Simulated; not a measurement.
## The hydrogen on a lattice site H_O in CaO (Fm-3m) at charge −1

How does the lattice of CaO (Fm-3m) respond to H_O at charge −1, and which states lie at the filling edge? The model is a cell of 54 host atoms with 1 O taken out and 1 H put in.

Method: plane-wave PAW DFT, r2SCAN; relaxation and single points of a defect supercell at fixed charge in a uniform background.

**1. The starting structure**

The cell holds 54 atoms: 27 Ca, 26 O and 1 H. Its edges and angles: a = 10.173 Å, b = 10.173 Å, c = 10.173 Å, α = 60.0°, β = 60.0°, γ = 60.0°. It derives from CaO (space group Fm-3m). Nearest the centre at fractional (0.500, 0.500, 0.500): H28 at 0.00 Å, Ca51 at 2.40 Å, Ca47 at 2.40 Å, Ca35 at 2.40 Å, Ca45 at 2.40 Å, Ca29 at 2.40 Å, Ca33 at 2.40 Å, O22 at 3.39 Å. The cell carries charge −1.

Known beforehand: the electronic dielectric constant, 3.85, and the static one, 16.67, computed on the host (DFPT, PBEsol, on the r2SCAN cell), and a cell off the functional's own equilibrium shifts the ionic part.

The cell's shortest repeat is 10.2 Å.

**2. Relaxing the atoms, r2SCAN**

Each atom starts 0.05 Å or so off its site in a random direction: a symmetric start keeps its symmetry, and would miss off-centre moves and Jahn–Teller distortions. Forces are taken at one point at (¼, ¼, ¼). The cell holds 1 electron more than the neutral one, with a uniform background that keeps it neutral on the whole.

Contents of qm1.relax/input.yaml:

```yaml
crystal:
  lattice:
    - [0.0, 7.19307716, 7.19307716]
    - [7.19307716, 0.0, 7.19307716]
    - [7.19307716, 7.19307716, 0.0]
  atoms:
    - { symbol: Ca, position: [0.0, 0.0, 0.0] }
    - { symbol: O, position: [0.16666667, 0.16666667, 0.16666667] }
    - { symbol: Ca, position: [0.0, 0.0, 0.33333333] }
    - { symbol: O, position: [0.16666667, 0.16666667, 0.5] }
    - { symbol: Ca, position: [0.0, 0.0, 0.66666667] }
    - { symbol: O, position: [0.16666667, 0.16666667, 0.83333333] }
    - { symbol: Ca, position: [0.0, 0.33333333, 0.0] }
    - { symbol: O, position: [0.16666667, 0.5, 0.16666667] }
    - { symbol: Ca, position: [0.0, 0.33333333, 0.33333333] }
    - { symbol: O, position: [0.16666667, 0.5, 0.5] }
    - { symbol: Ca, position: [0.0, 0.33333333, 0.66666667] }
    - { symbol: O, position: [0.16666667, 0.5, 0.83333333] }
    - { symbol: Ca, position: [0.0, 0.66666667, 0.0] }
    - { symbol: O, position: [0.16666667, 0.83333333, 0.16666667] }
    - { symbol: Ca, position: [0.0, 0.66666667, 0.33333333] }
    - { symbol: O, position: [0.16666667, 0.83333333, 0.5] }
    - { symbol: Ca, position: [0.0, 0.66666667, 0.66666667] }
    - { symbol: O, position: [0.16666667, 0.83333333, 0.83333333] }
    - { symbol: Ca, position: [0.33333333, 0.0, 0.0] }
    - { symbol: O, position: [0.5, 0.16666667, 0.16666667] }
    - { symbol: Ca, position: [0.33333333, 0.0, 0.33333333] }
    - { symbol: O, position: [0.5, 0.16666667, 0.5] }
    - { symbol: Ca, position: [0.33333333, 0.0, 0.66666667] }
    - { symbol: O, position: [0.5, 0.16666667, 0.83333333] }
    - { symbol: Ca, position: [0.33333333, 0.33333333, 0.0] }
    - { symbol: O, position: [0.5, 0.5, 0.16666667] }
    - { symbol: Ca, position: [0.33333333, 0.33333333, 0.33333333] }
    - { symbol: H, position: [0.5, 0.5, 0.5] }
    - { symbol: Ca, position: [0.33333333, 0.33333333, 0.66666667] }
    - { symbol: O, position: [0.5, 0.5, 0.83333333] }
    - { symbol: Ca, position: [0.33333333, 0.66666667, 0.0] }
    - { symbol: O, position: [0.5, 0.83333333, 0.16666667] }
    - { symbol: Ca, position: [0.33333333, 0.66666667, 0.33333333] }
    - { symbol: O, position: [0.5, 0.83333333, 0.5] }
    - { symbol: Ca, position: [0.33333333, 0.66666667, 0.66666667] }
    - { symbol: O, position: [0.5, 0.83333333, 0.83333333] }
    - { symbol: Ca, position: [0.66666667, 0.0, 0.0] }
    - { symbol: O, position: [0.83333333, 0.16666667, 0.16666667] }
    - { symbol: Ca, position: [0.66666667, 0.0, 0.33333333] }
    - { symbol: O, position: [0.83333333, 0.16666667, 0.5] }
    - { symbol: Ca, position: [0.66666667, 0.0, 0.66666667] }
    - { symbol: O, position: [0.83333333, 0.16666667, 0.83333333] }
    - { symbol: Ca, position: [0.66666667, 0.33333333, 0.0] }
    - { symbol: O, position: [0.83333333, 0.5, 0.16666667] }
    - { symbol: Ca, position: [0.66666667, 0.33333333, 0.33333333] }
    - { symbol: O, position: [0.83333333, 0.5, 0.5] }
    - { symbol: Ca, position: [0.66666667, 0.33333333, 0.66666667] }
    - { symbol: O, position: [0.83333333, 0.5, 0.83333333] }
    - { symbol: Ca, position: [0.66666667, 0.66666667, 0.0] }
    - { symbol: O, position: [0.83333333, 0.83333333, 0.16666667] }
    - { symbol: Ca, position: [0.66666667, 0.66666667, 0.33333333] }
    - { symbol: O, position: [0.83333333, 0.83333333, 0.5] }
    - { symbol: Ca, position: [0.66666667, 0.66666667, 0.66666667] }
    - { symbol: O, position: [0.83333333, 0.83333333, 0.83333333] }
  host:
    repeats: [3, 3, 3]
    atoms:
      - { symbol: Ca, position: [0.0, 0.0, 0.0] }
      - { symbol: O, position: [0.5, 0.5, 0.5] }
total_charge: -1
basis:
  ecutwfc: 500
  xc_grid: 2
hamiltonian:
  xc: r2scan
  pseudopotentials: { kind: paw, paw: { folder: soft_1 } }
kpoints:
  mp_grid: { grid: [1, 1, 1], shift: [0.25, 0.25, 0.25] }
scf:
  occupations: { method: fixed }
  max_iter: 100
output:
  forces: true
  charged_corrections:
    epsilon: 3.85
    static_epsilon: 16.67
    defect_position: [0.5, 0.5, 0.5]
relax:
  f_tol: 0.02
  max_steps: 80
  random_displacement: { amplitude: 0.05, seed: 1964 }
checkpoint:
  write: "../qm1.relax.run"
  compress: false
  write_wavefunctions: true
  write_every: 100000
```

Run with:

```sh
$ dft run input.yaml --threads 4 --pin off --max-ram 15073MiB --backend cpu --events-out ev --progress --plain --runs-dir out
```

Numbers of over 12 decimals in the logs are rounded to 6 here.

What it wrote:

```text
[... repeated set-up lines and file paths are left out, and long positions are rounded to six places ...]
Engine: dft, aarch64-unknown-linux-gnu
Pseudopotentials: kind: paw
Pseudopotential: Ca, paw, valence charge 10, recommended cutoff 500 eV (meta_gga), soft_1/Ca.paw
Pseudopotential: O, paw, valence charge 6, recommended cutoff 500 eV (meta_gga), soft_1/O.paw
Pseudopotential: H, paw, valence charge 1, recommended cutoff 500 eV (meta_gga), soft_1/H.paw
Functional definition: r2SCAN
  parameter k0 = 0.174
  parameter k1 = 0.065
  parameter a1 = 4.9479
  exchange = r2scan_x(k0 = k0, k1 = k1, a1 = a1)
  correlation = r2scan_c
Crystal: 54 atoms, lattice volume = 744.345 Å³
Basis set: ecut = 500 eV, 18883 PW (Γ), exchange–correlation on 150×150×150 points (8 copies of the dense FFT grid, shifted against one another)
Bands: 268, of which v1, the nominal top of the filled ones, is band 214 counted from 1 (213 counted from 0)
Symmetry: 1 space group operations
k-points: 1
Non-local potential: Ca, projectors of the file, l = 0: 3, l = 1: 2, l = 2: 2
Non-local potential: O, projectors of the file, l = 0: 2, l = 1: 2, l = 2: 1
Non-local potential: H, projectors of the file, l = 0: 2, l = 1: 1
PAW form: soft (Blöchl's): semilocal exchange-correlation on the pseudo side does not see the compensation charge
PAW frozen core: Ca, regenerated for the run's functional (the file was generated under x = pbe(κ = 0.804, μ = 0.219515), c = pbe(β = 0.066725))
PAW frozen core: O, regenerated for the run's functional (the file was generated under x = pbe(κ = 0.804, μ = 0.219515), c = pbe(β = 0.066725))
PAW one-centre angular grid: Ca, 302 points (default); XC on 160 Gauss nodes
PAW one-centre angular grid: O, 302 points (default); XC on 160 Gauss nodes
PAW one-centre angular grid: H, 302 points (default); XC on 160 Gauss nodes
Initial density: superposition of atomic densities (chi_scale 0.1, normalization cell, long waves kept (reshape's long-wave potential 0.31 eV rms))
Initial wavefunctions: pseudopotential atomic-orbital guess
Functional: x = r2scan, c = r2scan; τ floored in thin density (d = 2e-4 eV/Å³)
SCF iter   1: F=—  HF=-64077.128019 eV  |F-HF|=—  |Δ(HF+E_count)|=         —  Δρ=9.49e-2  dr2=6.66e1  dr2_τ=1.31e0  ethr=3.10e-3  ⟨swp⟩=9.0  Hψ=1424  notcnv=0  defer=52
preconditioner: auto → Resta (q_TF=auto, 2.488 Å⁻¹)  ε∞=3.1  [insulator: Δε(μ)=0.123 eV  Ē_g=18.299 eV  n_scr=180 (ndim 8)  ℏωp=26.3 eV  f_vac=0.000  ε∞_Penn≈3.1]
SCF iter   2: F=—  HF=-64070.101551 eV  |F-HF|=—  |Δ(HF+E_count)|=    7.03e0  Δρ=3.89e-2  dr2=1.22e1  dr2_τ=2.14e0  ethr=3.10e-3  ⟨swp⟩=6.0  Hψ=519  notcnv=0  defer=54
SCF iter   3: F=—  HF=-64069.442858 eV  |F-HF|=—  |Δ(HF+E_count)|=   6.59e-1  Δρ=1.81e-2  dr2=2.59e0  dr2_τ=1.41e-1  ethr=2.85e-3  ⟨swp⟩=3.0  Hψ=361  notcnv=0  defer=52
SCF iter   4: F=—  HF=-64070.517646 eV  |F-HF|=—  |Δ(HF+E_count)|=    1.07e0  Δρ=4.44e-3  dr2=2.83e-1  dr2_τ=1.42e-2  ethr=6.05e-4  ⟨swp⟩=5.0  Hψ=508  notcnv=0  defer=52
SCF iter   5: F=—  HF=-64070.527185 eV  |F-HF|=—  |Δ(HF+E_count)|=   9.54e-3  Δρ=2.30e-3  dr2=5.18e-2  dr2_τ=4.27e-3  ethr=6.62e-5  ⟨swp⟩=6.0  Hψ=312  notcnv=0  defer=52
SCF iter   6: F=—  HF=-64070.523690 eV  |F-HF|=—  |Δ(HF+E_count)|=   3.50e-3  Δρ=4.86e-4  dr2=1.63e-3  dr2_τ=2.01e-4  ethr=1.21e-5  ⟨swp⟩=4.0  Hψ=373  notcnv=0  defer=52
SCF iter   7: F=—  HF=-64070.526194 eV  |F-HF|=—  |Δ(HF+E_count)|=   2.50e-3  Δρ=2.68e-4  dr2=5.07e-4  dr2_τ=5.45e-5  ethr=3.82e-7  ⟨swp⟩=4.0  Hψ=330  notcnv=0  defer=52
SCF iter   8: F=—  HF=-64070.526296 eV  |F-HF|=—  |Δ(HF+E_count)|=   1.02e-4  Δρ=7.56e-5  dr2=3.46e-5  dr2_τ=4.76e-6  ethr=1.19e-7  ⟨swp⟩=2.0  Hψ=326  notcnv=0  defer=52
SCF iter   9: F=-64070.526304 eV  HF=-64070.526304 eV  |F-HF|=3.22e-7  |Δ(HF+E_count)|=   7.92e-6  Δρ=2.03e-5  dr2=2.93e-6  dr2_τ=3.26e-7  ethr=2.34e-9  ⟨swp⟩=9.0  Hψ=785  notcnv=0
SCF 1 converged in 9 iterations: F = -64070.526304 eV  dr2 = 2.93e-6
  greatest PAW one-centre occupation: 0.995 electrons in one spin orbital (limit 2), on the Ca atom at site 26 (counted from 0), in its partial waves of l = 0
relax step   1: F+E_penalty+E_count = -64070.52630363 eV  Δ(F+E_penalty+E_count) = +0.000e0 eV  max|allowed force component| = 1.352e0 eV/Å  Δτ_max = 0.0000 Å  (9 SCF iters, dr2 threshold 1.00e-5 eV, accepted)
[... the SCF cycles and remarks between the steps are left out from here to the last step ...]
relax step   2: F+E_penalty+E_count = -64071.12888750 eV  Δ(F+E_penalty+E_count) = -6.026e-1 eV  max|allowed force component| = 7.480e-1 eV/Å  Δτ_max = 0.1949 Å  (7 SCF iters, dr2 threshold 1.00e-4 eV, accepted)
relax step   3: F+E_penalty+E_count = -64071.35902610 eV  Δ(F+E_penalty+E_count) = -2.301e-1 eV  max|allowed force component| = 9.282e-2 eV/Å  Δτ_max = 0.0735 Å  (6 SCF iters, dr2 threshold 3.50e-5 eV, accepted)
relax step   4: F+E_penalty+E_count = -64071.34798178 eV  Δ(F+E_penalty+E_count) = +1.104e-2 eV  max|allowed force component| = 1.668e-1 eV/Å  Δτ_max = 0.0408 Å  (8 SCF iters, dr2 threshold 5.38e-7 eV, rejected (line search))
relax step   5: F+E_penalty+E_count = -64071.36902924 eV  Δ(F+E_penalty+E_count) = -1.000e-2 eV  max|allowed force component| = 2.241e-2 eV/Å  Δτ_max = 0.0199 Å  (8 SCF iters, accepted)
relax step   6: F+E_penalty+E_count = -64071.36982650 eV  Δ(F+E_penalty+E_count) = -7.973e-4 eV  max|allowed force component| = 2.105e-2 eV/Å  Δτ_max = 0.0054 Å  (6 SCF iters, accepted)
relax step   7: F+E_penalty+E_count = -64071.37046991 eV  Δ(F+E_penalty+E_count) = -6.434e-4 eV  max|allowed force component| = 2.777e-2 eV/Å  Δτ_max = 0.0105 Å  (7 SCF iters, accepted)
relax step   8: F+E_penalty+E_count = -64071.37116737 eV  Δ(F+E_penalty+E_count) = -6.975e-4 eV  max|allowed force component| = 1.157e-2 eV/Å  Δτ_max = 0.0034 Å  (5 SCF iters, dr2 threshold 6.80e-7 eV, accepted)
iter 1 solved again at ethr=1.93e-11 eV; its pass at ethr=3.10e-3 eV (dr2=8.26e-8 eV) is discarded
SCF iter   1: F=—  HF=-64071.371167 eV  |F-HF|=—  |Δ(HF+E_count)|=         —  Δρ=3.32e-6  dr2=8.30e-8  dr2_τ=1.45e-8  ethr=1.93e-11  ⟨swp⟩=1.0  Hψ=651  notcnv=0  defer=46
SCF iter   2: F=-64071.371167 eV  HF=-64071.371167 eV  |F-HF|=7.84e-9  |Δ(HF+E_count)|=   1.20e-8  Δρ=1.98e-6  dr2=2.94e-8  dr2_τ=1.86e-9  ethr=1.93e-11  ⟨swp⟩=3.0  Hψ=566  notcnv=0
SCF 9 converged in 2 iterations: F = -64071.371167 eV  dr2 = 2.94e-8
relax step   9: F+E_penalty+E_count = -64071.37116738 eV  Δ(F+E_penalty+E_count) = -1.750e-8 eV  max|allowed force component| = 1.151e-2 eV/Å  Δτ_max = 0.0000 Å  (2 SCF iters, accepted)
NSCF: frozen V_eff on 1 k-points
the band table was solved once a step of the walk had ended and its energy, with any forces and stress, was formed, with the checks that follow a solve (1224 applications of the Hamiltonian). They found nothing against the state; [...]
iter 1 solved again at ethr=6.85e-12 eV; its pass at ethr=3.10e-3 eV (dr2=2.93e-8 eV) is discarded
SCF iter   1: F=—  HF=-64071.371167 eV  |F-HF|=—  |Δ(HF+E_count)|=         —  Δρ=1.98e-6  dr2=2.94e-8  dr2_τ=1.86e-9  ethr=6.85e-12  ⟨swp⟩=1.0  Hψ=747  notcnv=0
SCF iter   2: F=-64071.371167 eV  HF=-64071.371167 eV  |F-HF|=3.91e-9  |Δ(HF+E_count)|=   6.85e-9  Δρ=1.23e-6  dr2=1.21e-8  dr2_τ=6.82e-10  ethr=6.85e-12  ⟨swp⟩=3.0  Hψ=487  notcnv=0
SCF 10 converged in 2 iterations: F = -64071.371167 eV  dr2 = 1.21e-8
NSCF: frozen V_eff on 1 k-points
the band table was solved once a step of the walk had ended and its energy, with any forces and stress, was formed, with the checks that follow a solve (867 applications of the Hamiltonian). They found nothing against the state; [...]
SCF converged after 2 iterations
Free energy (F): -64071.371167 eV
Harris-Foulkes:  -64071.371167 eV  (|F-HF|=3.91e-9)
Internal energy: -64071.371167 eV  (E = F + TS)
E sigma→0 (E₀):  -64071.371167 eV
Fermi energy:    11.978669 eV
--- Per-component energies (eV) ---
  E_band       = -3055.853874
  E_kinetic    = 11391.024781
  E_local      = -24131.414561  (includes V_loc(G=0)·N_el)
  E_nonlocal   = 3766.634206
  E_hartree    = 8059.725798
  E_xc         = -5350.975779
  E_vxc        = -7617.687671  (∫ρ·V_xc dr)
  E_paw        = -27804.681817  (= ΣΔE_a)
  E_vpaw       = -3050.600917  (= ΣTr[D̂ρ^β])
  E_aug_tail   = 0.006848  (compensation charges beyond the density's cutoff)
  E_vtau       = 466.731746  (kinetic-family band-sum trace: ∫τ·v_τ [+ j·A + Jᵃ·Aᵃ] dr)
  E_ewald      = -29994.902203
  E_core_change = -6.788439  (= ΣΔE_core)
  E_smearing   = -0.000000  (= −TS)
  E_closure    = -0.000000  (closes the sum)
  E_deformation_potential = -19.228281  (in the stress; not in F)
  Σ components = -64071.371167   (vs F -64071.371167, Δ=0.00e0)
--- Forces (eV/Å), atoms counted from 1 ---
  atom   1  Ca     0.00017207    -0.00347925     0.00268063
  atom   2  O     -0.00165319     0.00014422    -0.00185400
  [... 9 atoms left out ...]
  atom  12  O     -0.00262656    -0.00305605     0.00335629
  [... 15 atoms left out ...]
  atom  28  H      0.00117728    -0.00145851    -0.00020816
  atom  29  Ca    -0.00085628     0.00180245    -0.00701118
  atom  30  O     -0.00877027    -0.00451011     0.00132912
  [... 1 atom left out ...]
  atom  32  O      0.00907405    -0.00169337     0.00496353
  atom  33  Ca    -0.00235105     0.00412550    -0.00015198
  [... 1 atom left out ...]
  atom  35  Ca    -0.00098167    -0.00004879    -0.00354907
  [... 9 atoms left out ...]
  atom  45  Ca    -0.00218990     0.00094597     0.00007359
  [... 1 atom left out ...]
  atom  47  Ca     0.00322673     0.00451639     0.00153365
  [... 3 atoms left out ...]
  atom  51  Ca    -0.00151753    -0.00115589     0.00138930
  [... 3 atoms left out ...]
  max |Σ_I F_I| component: 3.81e-2 eV/Å
--- Charged-cell corrections in eV (Makov–Payne, q = -1.000 e, ε = 16.670) ---
  F (periodic)     = -64071.371167  (uncorrected; the corrections below are reported, never added to it)
  E_corr1          = +0.137647  (monopole, q²α_M/2εL)
  F Makov-Payne    = -64071.233520  (F + E_corr1; no measured alignment; for a localised charge, not one spread in a band: unchecked)
  no potential alignment in this run, which stands beside a crystal: run the host's input off dft write-host-input, and read the two finished runs by dft place-levels (neither reads a slab, a wire or a sheet, whose cell leaves a vacuum)
--- Band table (eV) ---
  k-point 0: bands = ["-31.6766", "-31.6503", "-31.6458", "-31.6445", [... 260 left out ...] "15.7802", "15.7957", "15.7957", "15.8494"]
--- Relaxed structure (9 steps of the walk, 8 accepted, 0 SCFs on fresh bases) ---
  F+E_penalty+E_count = -64071.37116738 eV   max|allowed force component| = 1.151e-2 eV/Å
  atoms:
    - { symbol: Ca, position: [-0.000227, -0.000203, 0.000605] }
    - { symbol: O, position: [0.166599, 0.167220, 0.167273] }
    [... 9 atoms left out ...]
    - { symbol: O, position: [0.169198, 0.499875, 0.831195] }
    [... 15 atoms left out ...]
    - { symbol: H, position: [0.499931, 0.499680, 0.500571] }
    - { symbol: Ca, position: [0.327239, 0.327570, 0.671855] }
    - { symbol: O, position: [0.499533, 0.500070, 0.833442] }
    [... 1 atom left out ...]
    - { symbol: O, position: [0.499843, 0.830147, 0.170018] }
    - { symbol: Ca, position: [0.326942, 0.671850, 0.327664] }
    [... 1 atom left out ...]
    - { symbol: Ca, position: [0.328102, 0.672634, 0.673137] }
    [... 9 atoms left out ...]
    - { symbol: Ca, position: [0.671244, 0.327458, 0.327855] }
    [... 1 atom left out ...]
    - { symbol: Ca, position: [0.672251, 0.328485, 0.672981] }
    [... 3 atoms left out ...]
    - { symbol: Ca, position: [0.672401, 0.672564, 0.328834] }
    [... 3 atoms left out ...]
```

It took 2.3 min on 4 threads of Arm Neoverse V1, shared host; peak memory 1.9 GiB; 8.9 min of CPU time.

Relaxation path:

| step | energy less that of the first step (eV) | largest force component (eV/Å) |
| --- | --- | --- |
| 1 | 0.0000 | 1.3519 |
| 2 | -0.6026 | 0.7480 |
| 3 | -0.8327 | 0.0928 |
| 4 | -0.8217 | 0.1668 |
| 5 | -0.8427 | 0.0224 |
| 6 | -0.8435 | 0.0210 |
| 7 | -0.8442 | 0.0278 |
| 8 | -0.8449 | 0.0116 |
| 9 | -0.8449 | 0.0115 |

Relaxation step 4 was tried and not accepted.

The atoms that moved most (Å, from the sites as typed, ahead of the random displacement, the mean shift of all atoms taken out):

| atom | dx | dy | dz | length |
| --- | --- | --- | --- | --- |
| Ca33 | -0.007 | -0.088 | -0.007 | 0.089 |
| Ca35 | 0.086 | 0.008 | 0.007 | 0.087 |
| Ca51 | 0.007 | 0.008 | 0.086 | 0.086 |
| Ca45 | -0.085 | -0.008 | -0.007 | 0.086 |
| Ca47 | 0.007 | 0.084 | 0.007 | 0.085 |
| Ca29 | -0.007 | -0.008 | -0.083 | 0.084 |
| O16 | -0.022 | 0.022 | -0.001 | 0.031 |
| O32 | -0.002 | 0.022 | -0.022 | 0.031 |

The largest force component ends at 0.0115 eV/Å, within the tolerance of 0.02 eV/Å. The energy fell by 0.84 eV, counted from the randomly displaced start.

Neighbours of H28 at the end:

| atom | distance (Å) |
| --- | --- |
| Ca47 | 2.480 |
| Ca29 | 2.480 |
| Ca45 | 2.481 |
| Ca51 | 2.484 |
| Ca35 | 2.485 |
| Ca33 | 2.488 |
| O16 | 3.362 |
| O32 | 3.362 |
| O40 | 3.362 |
| O44 | 3.363 |
| O24 | 3.363 |
| O12 | 3.364 |
| O34 | 3.381 |
| O10 | 3.384 |
| O22 | 3.384 |
| O26 | 3.384 |

(Continued in part 2 of 2.)

[Logs are printed without paths, hosts, clocks, repeated set-up lines and the standing remarks that a program may print on its own settings, such as how far it seeks lower states.]

[Hosts, paths, dates, database ids (printed as entryN), source tags and the programs' standing remarks are cut or masked in the printed files.]

[A defect's name tells the site on which it was built; relaxed atoms can leave that site.]

[For some hosts the program warned that the k-mesh of the response run may be too coarse for force constants and the static dielectric constant; such warnings are not shown here.]
